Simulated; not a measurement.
# Charge state −1 of Br_i (6-fold void) in SrBr2 (Pnma), part 2 of 2

Wanted: the geometry of Br_i (6-fold void) at charge −1 in SrBr2 (Pnma), and the states that it brings. We take a cell of 72 host atoms with 1 Br put in.

Plane-wave PAW DFT, PBEsol; relaxation and single points of a defect supercell at fixed charge in a uniform background.

So far: The structure; Relaxation, PBEsol.

**3. Single point on the relaxed structure**

Level of this step: plane-wave PAW DFT, PBEsol; single point of a charged defect supercell on the structure relaxed with PBEsol; PAW set soft_1.

The relaxed structure is kept and the sampling changed to a 2×2×2 shifted mesh. This run also reports how far each state near the gap is spread.

The sampling is now a 2×2×2 shifted mesh.

File qm1.point/input.yaml:

```yaml
crystal:
  checkpoint: "../qm1.relax.run"
  host: checkpoint
total_charge: -1
basis:
  ecutwfc: 420
  xc_grid: 2
hamiltonian:
  xc: pbesol
  pseudopotentials: { kind: paw, paw: { folder: soft_1 }, xc_functional: pbe }
kpoints:
  mp_grid: { grid: [2, 2, 2], shift: [0.5, 0.5, 0.5] }
scf:
  occupations: { method: fermi_dirac, width: 0.01 }
  max_iter: 80
output:
  forces: true
  eigenvalues: true
  charged_corrections:
    epsilon: [3.26, 3.26, 3.29]
    static_epsilon: [6.43, 6.55, 6.35]
    defect_position: [0.824038, 0.75, 0.29641]
  eigenstates: { localisation: true }
  populations: true
  band_densities: [{ bands: [v1, v1] }, { bands: [c1, c1] }]
  write_density: true
  write_potential: true
  volumetric_format: npy
checkpoint:
  read: "../qm1.relax.run"
  write: "../qm1.point.run"
  compress: false
  write_wavefunctions: false
  write_every: 100000
```

The run is started by

```console
> dft run input.yaml --threads 8 --pin off --max-ram 15073MiB --backend cpu --events-out ev --progress --plain --runs-dir out
```

Numbers of over 12 decimals in the logs are rounded to 6 here.

Output:

```text
[...]
crystal.checkpoint: the structure is that of <dir>, a `relax` run, at its step 5: its result, under pbesol at a charge of -1 e; 73 atoms read, 0 with a starting moment; crystal.structure_sha256 for this input is
[...]
Crystal: 73 atoms, lattice volume = 2431.172 Å³
Basis set: ecut = 420 eV, 47533 PW (Γ), exchange–correlation on 160×192×216 points (8 copies of the dense FFT grid, shifted against one another)
Bands: 365, of which v1, the nominal top of the filled ones, is band 292 counted from 1 (291 counted from 0)
Symmetry: 1 space group operations
[...]
k-points: 4 of 8 (time reversal used)
[...]
Stability of the state it starts from, as read at its close in the unpolarized treatment: not read negative (Ritz values of 1 − χ₀K, real part plus size of imaginary part, from 1.0 to 2.0, by its mixing steps under no symmetry)
[...]
iter 1 solved again at ethr=4.78e-8 eV; its pass at ethr=3.10e-3 eV (dr2=2.79e-4 eV) is discarded
[...]
SCF iter   3: F=-218050.793376 eV  HF=-218050.793376 eV  |F-HF|=1.02e-8  |Δ(HF+E_count)|=   1.06e-7  Δρ=6.22e-7  dr2=1.58e-8  ethr=1.71e-11  ⟨swp⟩=14.2  Hψ=13823  notcnv=0
SCF 1 converged in 3 iterations: F = -218050.793376 eV  dr2 = 1.58e-8
[...]
SCF converged after 3 iterations
Free energy (F): -218050.793376 eV
[...]
Internal energy: -218050.793376 eV  (E = F + TS)
E sigma→0 (E₀):  -218050.793376 eV
Fermi energy:    5.692820 eV
[...]
--- Forces (eV/Å), atoms counted from 1 ---
  atom   1  Sr     0.00213109    -0.00641904     0.00739380
  atom   2  Sr    -0.00198764    -0.00025965    -0.01075841
  [... 25 atoms left out ...]
  atom  28  Sr    -0.00256489     0.00464973    -0.00315673
  [... 5 atoms left out ...]
  atom  34  Br    -0.00053076     0.00166593    -0.00161260
  atom  35  Br    -0.00061165     0.00615778     0.00476110
  [... 13 atoms left out ...]
  atom  49  Sr    -0.00830269     0.00094411     0.01111221
  [... 2 atoms left out ...]
  atom  52  Sr    -0.00069337    -0.00364149    -0.00377504
  [... 1 atom left out ...]
  atom  54  Br     0.00092813    -0.00073941    -0.00278359
  [... 2 atoms left out ...]
  atom  57  Br     0.00647473    -0.00021339     0.00486044
  atom  58  Br    -0.00034920    -0.00285021    -0.00174791
  atom  59  Br    -0.00036744    -0.00570366     0.00547714
  [... 13 atoms left out ...]
  atom  73  Br     0.00894299    -0.00014271     0.00223282
  max |Σ_I F_I| component: 1.07e-5 eV/Å
[...]
F Makov-Payne    = n/a  (the rows are of the electrons' constant alone; dft place-levels tells what screens the charge)
[...]
--- Band table (eV) ---
[...]
[... further k-points left out ...]
--- Löwdin populations: 73 sites ---
  site symbol       q [e]
     0     Sr      8.4120
     1     Sr      8.4104
  [... 25 atoms left out ...]
    27     Sr      8.4129
  [... 5 atoms left out ...]
    33     Br      7.6757
    34     Br      7.6704
  [... 13 atoms left out ...]
    48     Sr      8.4075
  [... 2 atoms left out ...]
    51     Sr      8.4129
  [... 1 atom left out ...]
    53     Br      7.6733
  [... 2 atoms left out ...]
    56     Br      7.6808
    57     Br      7.6758
    58     Br      7.6704
  [... 13 atoms left out ...]
    72     Br      7.6710
  spilling = 0.009966 (of n_electrons = 584.000000)
--- Band densities, each state counted as filled ---
  window                                       electrons  max residual (eV)  cut levels
  bands: [v1, v1]                               2.000000             2.9e-9           0
  bands: [c1, c1]                               2.000000             1.4e-4           0
```

The job ended after 7.3 min (8 threads of Arm Neoverse N1, shared host; peak memory 13 GiB; 53 min of CPU time).

Under PBEsol at a 2×2×2 shifted mesh the largest force component on this structure is 0.02 eV/Å.

From eigenstates.tsv, first k-point; energies on the run's zero. The participation number counts the atoms that a state is spread over, of 73; bands count from 0.

```csv
spin,band,energy (eV),occupation,participation,largest share on,share
both,286,2.844,2.00,12.0,Br58,0.20
both,287,2.860,2.00,13.9,Br34,0.20
both,288,2.885,2.00,22.0,Br69,0.14
both,289,3.520,2.00,3.9,Br73,0.47
both,290,3.570,2.00,3.5,Br73,0.49
both,291,3.592,2.00,3.4,Br73,0.49
both,292,7.792,0.00,69.7,Sr16,0.02
both,293,7.914,0.00,54.6,Sr16,0.04
both,294,7.960,0.00,49.9,Sr16,0.05
both,295,8.025,0.00,41.4,Sr15,0.07
both,296,8.056,0.00,46.4,Sr16,0.06
```

Under PBEsol at the first k-point of a 2×2×2 shifted mesh, the highest filled state is spread over 3 of 73 atoms, and the lowest empty one, 4.20 eV above it, is spread over 70 of 73 atoms.

Valence electrons by atom (Löwdin), nearest atoms first, with the excess over far atoms of the same element, which can also hold differences between inequivalent host sites (the log counts sites from 0):

```csv
atom,distance from the centre (Å),electrons,excess
Br73,0.27,7.671,-0.009
Sr28,2.80,8.413,0.003
Sr52,2.81,8.413,0.003
Sr49,3.13,8.407,-0.003
Br54,3.15,7.673,-0.007
Br34,3.29,7.676,-0.005
Br58,3.30,7.676,-0.005
Br57,3.39,7.681,0.000
```

Smooth density of the highest filled band in the ac plane at fractional y = 0.750, through the centre, with atoms of Sr and Br within 0.45 Å of it.

Ten even steps from '_' (-0.02 Å⁻³) to '@' (0.38 Å⁻³), each cell a mean:
```
________________________________________________________________
________________________________________________________________
________________________________________________________________
________________________________________________________________
________________________________________________________________
________________________________________________________________
________________________________________________________________
________________________________________________________________
________________________________________________________________
________________________________________________________________
________________________________________________________________
____________________________________..__________________________
________________________________......__________________________
________________________________________......__________________
______________..________________________..______________....____
____::::__..::::..____________________________....::....====::..
__..--==..__--::..____________________________::++%%==__%%@@==..
____......__......____________________________..==**==__--==::..
______________________________________..::..____......__________
________________________________......__....____________________
______________________________....::::..________________________
________________________________________________________________
________________________________________________________________
________________________________________________________________
```
Columns run along a (11.2 Å), rows up along c (15.4 Å). Atoms in or near the plane, at fractional coordinates: Sr at (0.84, 0.09), Sr at (0.33, 0.18), Br at (0.59, 0.18), Br at (0.15, 0.32), Br at (0.11, 0.06), Br at (0.61, 0.45), Sr at (0.83, 0.56), Sr at (0.33, 0.68), Br at (0.61, 0.69), Br at (0.12, 0.81), Br at (0.11, 0.56), Br at (0.63, 0.94), Br at (0.85, 0.30).

Smooth density of the lowest empty band in the ac plane at fractional y = 0.750, through the centre, with atoms of Sr and Br within 0.45 Å of it.

Ten steps, logarithmic in the rise over the least value, from '_' (0.01 × 1e-3 Å⁻³) to '@' (3.31 × 1e-3 Å⁻³), each cell a mean:
```
++++======++**##########****++++--::**####%%%%++++++************
************############******++----##%%%%@@@@++--++************
**++========++**##########******++====**####++--++**************
==--**%%%%%%##==++**##############****++++++++**########******++
--==######@@@@**++**##############**********############******++
==--++##%%%%**++++**############++====++++==++**##########****++
**++====++++**++==##@@@@********--**@@@@@@%%++++**########******
****++++**####**==%%@@@@**++**++--##%%##%%@@##****############**
++==--====++****++##@@%%**++****==--**####******######****####**
--++##%%%%%%**++**##########****++======++**##**++**%%%%++++****
::**%%##%%@@##++**########****++++======++****++==%%@@%%++++**++
====######**++++****##******++==--::++**++========**####++******
++++======++++************++==--::**%%%%@@%%**==++++************
++++++++++++**************++++--::**####%%@@**--==++++++++++++++
====----====--====++++++++++++++==--++****++--::::------------==
....++####%%##++::--==++++++++++++++++====--::....::======--....
__::++##**##%%##==--====++++********++++====::..::====::++++::__
::::::==******==--==++++++++++++++====----::..__..--====++==::..
======++++++++====##%%##++==++==--**##%%%%**--....::::--------==
++++++********++==%%@@##++----::++%%##**%%%%==::--::::--==++++++
++========++++++==**%%%%++::--..==##%%%%##++====--==**++==++****
--==####%%##++++++****++++====--::::::--==++****==**%%%%++==**++
::##%%##%%@@##++++******++++++==========++**####++++%%%%**==++==
--++##%%%%##++++**********++++++==--::==++++******++++++++++**++
```
Columns run along a (11.2 Å), rows up along c (15.4 Å). Atoms in or near the plane, at fractional coordinates: Sr at (0.84, 0.09), Sr at (0.33, 0.18), Br at (0.59, 0.18), Br at (0.15, 0.32), Br at (0.11, 0.06), Br at (0.61, 0.45), Sr at (0.83, 0.56), Sr at (0.33, 0.68), Br at (0.61, 0.69), Br at (0.12, 0.81), Br at (0.11, 0.56), Br at (0.63, 0.94), Br at (0.85, 0.30).

Electrostatic potential energy in the ac plane at fractional y = 0.750, through the centre, with atoms of Sr and Br within 0.45 Å of it. With pseudopotentials it is smooth inside the atoms' cores, unlike the true potential.

Ten even steps from '_' (-67 eV) to '@' (10 eV), each cell a mean:
```
@@@@@@@@@@@@@@@@@@@@@@@@@@@@@@@@@@@@**--::--**@@@@@@@@@@@@@@@@@@
@@@@@@@@@@@@@@@@@@@@@@@@@@@@@@@@@@@@++..__..++%%@@@@@@@@@@@@@@@@
@@@@@@@@@@@@@@@@@@@@@@@@@@@@@@@@@@@@%%##**##%%@@@@@@@@@@@@@@@@@@
@@@@**==--++%%@@@@@@@@@@@@@@@@@@@@@@@@@@@@@@@@@@@@@@@@@@@@@@@@@@
@@%%==____::**@@@@@@@@@@@@@@@@@@@@@@@@@@@@@@@@@@@@@@@@@@@@@@@@@@
@@@@##++++**%%@@@@%%%%%%%%@@@@@@@@@@@@%%%%@@@@@@@@@@@@@@@@@@@@@@
@@@@@@@@@@@@@@%%##==::::++%%@@@@@@##==::--++%%@@@@@@@@@@@@@@@@@@
@@@@@@@@@@@@@@%%**______..##%%@@%%**::__..==%%@@@@@@@@@@@@@@@@@@
@@@@@@@@@@@@@@%%%%++----**%%@@@@@@@@##****%%@@@@@@%%%%%%%%@@@@@@
@@%%++--==**%%@@@@%%%%%%@@@@@@@@@@@@@@@@@@@@@@%%##--::::++%%@@@@
@@**::____==%%@@@@@@@@@@@@@@@@@@@@@@@@@@@@@@@@%%++______..##%%@@
@@%%**==++##@@@@@@@@@@@@@@@@@@@@@@@@%%%%%%@@@@%%##++--==**%%@@@@
@@@@@@@@@@@@@@@@@@@@@@@@@@@@@@@@@@##--..::++%%@@@@@@%%%%@@@@@@@@
@@@@@@@@@@@@@@@@@@@@@@@@@@@@@@@@@@**::....++%%@@@@@@@@@@@@@@@@@@
@@@@@@@@%%%%@@@@@@@@@@@@@@@@@@@@@@@@%%####%%@@@@@@@@@@@@@@@@@@@@
@@@@%%==::::++%%@@@@@@@@@@@@@@@@@@@@@@@@@@@@@@@@@@%%**++**%%@@@@
@@@@##--____--##@@@@@@@@@@@@@@@@@@@@@@@@@@@@@@@@%%==..__..++@@@@
@@@@@@##****##@@@@%%%%%%@@@@@@@@@@@@@@@@@@@@@@@@@@##==--==##@@@@
@@@@@@@@@@@@@@%%##==::--++%%@@@@@@##====++%%@@@@@@@@@@%%@@@@@@@@
@@@@@@@@@@@@@@%%**______..##%%@@%%--____::**@@@@@@@@@@%%@@@@@@@@
@@@@@@@@@@@@@@%%##==::--++%%@@@@@@##====**%%@@@@%%**----++%%@@@@
@@##++--==**%%@@@@%%%%%%@@@@@@@@@@@@@@@@@@@@@@%%**..______**%%@@
@@**::____==%%@@@@@@@@@@@@@@@@@@@@@@@@@@@@@@@@@@##==::::==##%%@@
@@%%**++++##@@@@@@@@@@@@@@@@@@@@@@@@@@%%%%%%@@@@@@%%%%%%%%@@@@@@
```
Columns run along a (11.2 Å; values clipped at the 3rd and 97th percentile), rows up along c (15.4 Å). Atoms in or near the plane, at fractional coordinates: Sr at (0.84, 0.09), Sr at (0.33, 0.18), Br at (0.59, 0.18), Br at (0.15, 0.32), Br at (0.11, 0.06), Br at (0.61, 0.45), Sr at (0.83, 0.56), Sr at (0.33, 0.68), Br at (0.61, 0.69), Br at (0.12, 0.81), Br at (0.11, 0.56), Br at (0.63, 0.94), Br at (0.85, 0.30).

From the caveats of place-levels on the PBEsol run of this state at a 2×2×2 shifted mesh, each cut to its opening words:

- charge −1: it parts from the run at its places by a charge that spreads by about 2.2 Å along one vector (1.9 Å or more is wide), by its potential at epsilon [3.26, 3.26, [...]

**4. Summary of results**

| Property | Result |
| --- | --- |
| charge | −1 |
| total moment | none, the run has no spin polarisation |
| energy gained in the first finished relaxation of this state as set up | 1.83 eV, from the start as set up |
| largest displacement from the places given at the start | 0.40 Å |
| neighbours of Br73 | Sr 2.97, Sr 2.97, Sr 3.18, Br 3.27, Br 3.27, Br 3.36, Br 3.40 Å |
| highest filled state at the first k-point | spread over 3 of 73 atoms |
| lowest empty state at the first k-point | 4.20 eV above it, spread over 70 of 73 atoms |

At charge −1 the cell relaxes by 1.83 eV from its start (a figure that depends in part on that start) in its first finished relaxation; after the last one (PBEsol) atoms stand up to 0.40 Å from the places given at the start; at the first k-point the highest filled state is spread over 3 of 73 atoms and the lowest empty one lies 4.20 eV above it. place-levels (PBEsol) holds charge −1 at 0 μB, and puts (0/−1) at 0.97 eV above the valence top, with a gap of 4.42 eV. The energy fell by 1.834 eV from the randomly displaced start; against the sites as typed, Br58 ends farthest off, by 0.40 Å, once the mean shift is taken out. Against a neutral run at the same places, place-levels reads the difference in charge as wide (2.19 Å where it is widest against the cell, wide from 1.94 Å); the carrier so read can be that of either run. What this leaves open: PBEsol makes the gap too small and tends to spread out bound carriers.

[Logs are printed without paths, hosts, clocks, repeated set-up lines and the standing remarks that a program may print on its own settings, such as how far it seeks lower states.]

[Hosts, paths, dates, database ids (printed as entryN), source tags and the programs' standing remarks are cut or masked in the printed files.]

[A defect's name tells the site on which it was built; relaxed atoms can leave that site.]

[For some hosts the program warned that the k-mesh of the response run may be too coarse for force constants and the static dielectric constant; such warnings are not shown here.]
